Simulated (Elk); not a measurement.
# AlAs (F-43m): optical spectra by all-electron TDDFT kernels and BSE

Aim: the absorption spectrum of AlAs (F-43m) from independent particles, RPA, two TDDFT kernels and the Bethe-Salpeter equation.

Method: PBE with a scissors shift, linear response and BSE, all-electron APW+lo, in Elk 11.2.3 (patched build).

Report form: the programs' logs are mostly left out.

### Step 1. Set-up

The structure is cubic, space group F-43m (No. 216). Conventional cell: a = 5.661 Å, b = 5.661 Å, c = 5.661 Å, α = 90.00°, β = 90.00°, γ = 90.00°. Al has 4 As at 2.45 Å nearest. Nearest to As lie 4 Al at 2.45 Å. Farther neighbours are not listed.

The cell and positions come from the Crystallography Open Database and are kept as given unless a step says otherwise.

### Step 2. Ground state

elk.in

```
tasks
  0

xctype
  20

rgkmax
  8.5

gmaxvr
  18.0

lmaxapw
  10

lmaxo
  8

nxlo
  2

lorbcnd
  .true.

autolinengy
  .true.

tshift
  .false.

ngridk
  6 6 6

swidth
  0.0005

maxscl
  80

sppath
  './'

avec
  0.0000000000 5.3486808231 5.3486808231
  5.3486808231 0.0000000000 5.3486808231
  5.3486808231 5.3486808231 -0.0000000000

atoms
  2
  'Al.in'
  1
  0.0000000000 0.0000000000 0.0000000000
  'As.in'
  1
  0.2500000000 0.2500000000 0.2500000000
```

Started as:

```sh
$ OMP_NUM_THREADS=4 elk > log
```

Run time: 19 s. Hardware: 4 threads of Arm Neoverse V1, shared host; peak memory 0.16 GiB; 60 s of CPU time.

Gap 1.44 eV, least direct gap 2.05 eV on this mesh.

### Step 3. TB09 potential

Changes to elk.in since step 2:

```diff
@@ -4,3 +4,3 @@
 xctype
-  20
+  100 208 12
 
@@ -18,9 +18,3 @@
 
-nxlo
-  2
-
 lorbcnd
-  .true.
-
-autolinengy
   .true.
@@ -37,3 +31,15 @@
 maxscl
-  80
+  200
+
+mixtype
+  1
+
+epspot
+  1.e-5
+
+epsengy
+  1.0
+
+beta0
+  0.05
```

Started as:

```sh
$ OMP_NUM_THREADS=4 elk > log
```

Run time: 6 min. Hardware: 4 threads; peak memory 0.18 GiB.

Gap 2.21 eV, least direct gap 3.19 eV on this mesh. The potential's own target was not met, but the gap had settled. The shift taken is 1.140 eV.

### Step 4. Shifted mesh for spectra

Spectra converge faster on a mesh shifted off the symmetry points, so the states are solved again there.

Changes to elk.in since step 3:

```diff
@@ -4,3 +4,3 @@
 xctype
-  100 208 12
+  20
 
@@ -18,3 +18,9 @@
 
+nxlo
+  2
+
 lorbcnd
+  .true.
+
+autolinengy
   .true.
@@ -25,3 +31,3 @@
 ngridk
-  6 6 6
+  4 4 4
 
@@ -31,15 +37,9 @@
 maxscl
-  200
+  80
 
-mixtype
-  1
+vkloff
+  0.05 0.15 0.25
 
-epspot
-  1.e-5
-
-epsengy
-  1.0
-
-beta0
-  0.05
+nempty
+  10
```

Started as:

```sh
$ OMP_NUM_THREADS=4 elk > log
```

Elapsed: 45 s, on 4 threads; peak memory 0.17 GiB.

Gap 1.55 eV, least direct gap 2.41 eV on this mesh.

### Step 5. Independent particles

The simplest spectrum: a sum over transitions, no local fields.

Changes to elk.in since step 4:

```diff
@@ -1,3 +1,4 @@
 tasks
-  0
+  120
+  121
 
@@ -33,8 +34,2 @@
 
-swidth
-  0.0005
-
-maxscl
-  80
-
 vkloff
@@ -44,2 +39,20 @@
   10
+
+swidth
+  0.00551
+
+scissor
+  0.04191
+
+gmaxrf
+  2.5
+
+wplot
+  243 100 0
+  0.0 0.4481
+
+optcomp
+  1 1
+  2 2
+  3 3
```

Started as:

```sh
$ OMP_NUM_THREADS=4 elk > log
```

Run time: 1.8 s. Hardware: 4 threads; peak memory 0.12 GiB.

ε(0) = 9.95, tallest peak 41.3 at 5.42 eV.

### Step 6. RPA with local fields

Local fields come in through the Hartree kernel.

Changes to elk.in since step 5:

```diff
@@ -1,4 +1,3 @@
 tasks
-  120
-  121
+  320
 
@@ -47,3 +46,3 @@
 gmaxrf
-  2.5
+  1.5
 
@@ -57,2 +56,5 @@
   3 3
+
+fxctype
+  1
```

Started as:

```sh
$ OMP_NUM_THREADS=4 elk > log
```

Run time: 4.8 s. Hardware: 4 threads; peak memory 0.13 GiB; 18 s of CPU time.

ε(0) = 9.21, tallest peak 34.6 at 5.47 eV.

### Step 7. Bootstrap kernel

The bootstrap kernel is long-ranged and tied to the screening, and can bind an exciton.

Changes to elk.in since step 6:

```diff
@@ -58,3 +58,3 @@
 fxctype
-  1
+  210
```

Started as:

```sh
$ OMP_NUM_THREADS=4 elk > log
```

It took 4.8 s on 4 threads; peak memory 0.13 GiB.

ε(0) = 9.98, tallest peak 33.6 at 4.32 eV.

### Step 8. Adiabatic LDA kernel

A local kernel lacks the 1/q² term that binds excitons in a solid.

Changes to elk.in since step 7:

```diff
@@ -58,3 +58,3 @@
 fxctype
-  210
+  3
```

Started as:

```sh
$ OMP_NUM_THREADS=4 elk > log
```

Elapsed: 6.5 s, on 4 threads; peak memory 0.13 GiB.

ε(0) = 9.39, tallest peak 36.1 at 5.47 eV.

### Step 9. Inverse dielectric matrix

The static inverse dielectric matrix screens the electron-hole attraction in the next steps.

Changes to elk.in since step 8:

```diff
@@ -1,3 +1,3 @@
 tasks
-  320
+  180
 
@@ -46,3 +46,3 @@
 gmaxrf
-  1.5
+  2.5
 
@@ -56,5 +56,2 @@
   3 3
-
-fxctype
-  3
```

Started as:

```sh
$ OMP_NUM_THREADS=4 elk > log
```

Elapsed: 81 s, on 4 threads; peak memory 0.13 GiB.

### Step 10. BSE

Light makes an electron and a hole together. The Bethe-Salpeter equation adds their screened attraction and their exchange, in a window of bands around the gap.

Changes to elk.in since step 9:

```diff
@@ -1,3 +1,5 @@
 tasks
-  180
+  185
+  186
+  187
 
@@ -57,2 +59,8 @@
 
+nvbse
+  3
+
+ncbse
+  3
+
 sppath
```

Started as:

```sh
$ OMP_NUM_THREADS=4 elk > log
```

Elapsed: 42 s, on 4 threads; peak memory 0.14 GiB; 3.1 min of CPU time.

ε(0) = 10.88, tallest peak 39.5 at 3.91 eV; lowest state 3.262 eV.

The ε₂, BSE has structure finer than the step of the table below, so its rows give means over 0.5 eV, whole bins alone (the curve runs from 0 to 12.1 eV). Peaks (eV: height): 3.91: 39.5, 4.97: 29.3.

Broadening 0.15 eV; scissors 1.14 eV from TB09; shifted mesh; transition window only; mean of xx, yy and zz. Limits: finite bands, cutoff and mesh; coarse k mesh; exciton not shown settled in the k mesh. ε₂, BSE against photon energy; means over each step:

photon energy (eV), ε₂, BSE and a bar:
```
      0.5        0.1 
      1.0        0.2 
      1.5        0.3 
      2.0        0.6 
      2.5        1.3 #
      3.0        5.7 #####
      3.5       14.5 ##############
      4.0       31.6 ##############################
      4.5       19.4 ##################
      5.0       26.0 #########################
      5.5       10.6 ##########
      6.0        7.0 #######
      6.5        6.9 #######
      7.0        2.9 ###
      7.5        2.5 ##
      8.0        2.5 ##
      8.5        2.5 ##
      9.0        1.9 ##
      9.5        1.3 #
     10.0        1.1 #
     10.5        0.6 
     11.0        0.4 
     11.5        0.3
```

### Step 11. BSE, triplet (no exchange term)

Changes to elk.in since step 10:

```diff
@@ -65,2 +65,5 @@
 
+hxbse
+  .false.
+
 sppath
```

Started as:

```sh
$ OMP_NUM_THREADS=4 elk > log
```

Elapsed: 32 s, on 4 threads; peak memory 0.14 GiB; 2.1 min of CPU time.

The lowest triplet lies at 3.230 eV; without spin-orbit coupling triplets are dark, so no spectrum is read.

### Step 12. BSE, no direct term

Changes to elk.in since step 11:

```diff
@@ -65,3 +65,3 @@
 
-hxbse
+hdbse
   .false.
```

Started as:

```sh
$ OMP_NUM_THREADS=4 elk > log
```

Run time: 12 s. Hardware: 4 threads; peak memory 0.14 GiB; 60 s of CPU time.

ε(0) = 9.05, tallest peak 35.8 at 5.52 eV; lowest state 3.565 eV.

### Step 13. BSE, fewer transitions

Changes to elk.in since step 12:

```diff
@@ -60,9 +60,6 @@
 nvbse
-  3
+  2
 
 ncbse
-  3
-
-hdbse
-  .false.
+  2
```

Started as:

```sh
$ OMP_NUM_THREADS=4 elk > log
```

Run time: 31 s. Hardware: 4 threads; peak memory 0.13 GiB; 2.2 min of CPU time.

ε(0) = 9.97, tallest peak 39.4 at 3.96 eV; lowest state 3.263 eV.

### Step 14. BSE, beyond Tamm-Dancoff

Changes to elk.in since step 13:

```diff
@@ -60,6 +60,9 @@
 nvbse
-  2
+  3
 
 ncbse
-  2
+  3
+
+bsefull
+  .true.
```

Started as:

```sh
$ OMP_NUM_THREADS=4 elk > log
```

Elapsed: 70 s, on 4 threads; peak memory 0.16 GiB.

ε(0) = 10.90, tallest peak 39.7 at 3.91 eV; lowest state 3.262 eV.

### Step 15. BSE, a keyword of another program

Changes to elk.in since step 14:

```diff
@@ -65,4 +65,4 @@
 
-bsefull
-  .true.
+nbandso
+  4
```

Started as:

```sh
$ OMP_NUM_THREADS=4 elk > log
```

Run time: 0.01 s. Hardware: 4 threads; peak memory 0.05 GiB.

The run stopped with an error after 0.01 s.

The program's words: Error(readinput): invalid block name : nbandso

The fault put into this input: a keyword that this program doesn't know.

### Step 16. The spectra together

All on the shifted 4×4×4 mesh, broadened by 0.15 eV. Times are wall times on 4 threads of Arm Neoverse V1, shared host, good to a factor of about two. BSE times leave out the screening step.

```tsv
level	ε(0)	tallest peak (eV)	height	lowest state (eV)	binding (eV)	time
independent particles	9.95	5.42	41.3	-	-	1.8 s
RPA with local fields	9.21	5.47	34.6	-	-	4.8 s
bootstrap kernel	9.98	4.32	33.6	-	-	4.8 s
adiabatic LDA kernel	9.39	5.47	36.1	-	-	6.5 s
BSE	10.88	3.91	39.5	3.262	0.287	42 s
BSE, triplet (no exchange term)	-	-	-	3.230	0.319	32 s
BSE, no direct term	9.05	5.52	35.8	3.565	-0.015	12 s
BSE, fewer transitions	9.97	3.96	39.4	3.263	0.286	31 s
BSE, beyond Tamm-Dancoff	10.90	3.91	39.7	3.262	0.288	70 s
```

### Step 17. Outcome

| Quantity | Value |
| --- | --- |
| PBE gap | 1.44 eV |
| TB09 gap | 2.21 eV (loop not fully converged; the shift rests on it) |
| lowest exciton, BSE | 3.26 eV (not settled in the k mesh) |
| kernel nearest to BSE | bootstrap kernel |

In words: Judged by the weight under ε₂ up to 1 eV above the direct gap, bootstrap kernel comes nearest to BSE (65 % of it); the others hold 48 % (independent particles), 47 % (RPA with local fields) and 47 % (adiabatic LDA kernel). BSE puts the lowest exciton at 3.26 eV, 0.29 eV under the least direct gap on this mesh; one mesh cell's Coulomb term is 0.31 eV, so the binding is not shown settled. Local fields lower ε(0) from 9.95 to 9.21. BSE gives 10.88 from its narrow window of bands, against 9.05 without the direct term. No kernel puts its tallest peak under the direct gap; smaller peaks under it are not judged by this test. The variant «triplet (no exchange term)» moves the lowest state by −0.032 eV. The variant «no direct term» moves the lowest state by +0.303 eV. The variant «fewer transitions» moves the lowest state by +0.002 eV. The variant «beyond Tamm-Dancoff» moves the lowest state by under 1 meV. The mesh is coarse, so peak shapes are jagged and only trends between levels carry over. The shifted mesh breaks the symmetry, so axes that should agree can differ.

[Paths, hosts, dates, memory and timing lines, banners, echoed tables and standing remarks are left out of the program output.]

[Logs are printed without paths, hosts, clocks, repeated set-up lines and the standing remarks that a program may print on its own settings, such as how far it seeks lower states.]

[Runs of the session that timed out or met a known fault of the program may be left out.]

[Hosts, paths, dates, database ids (printed as entryN), source tags and the programs' standing remarks are cut or masked in the printed files.]
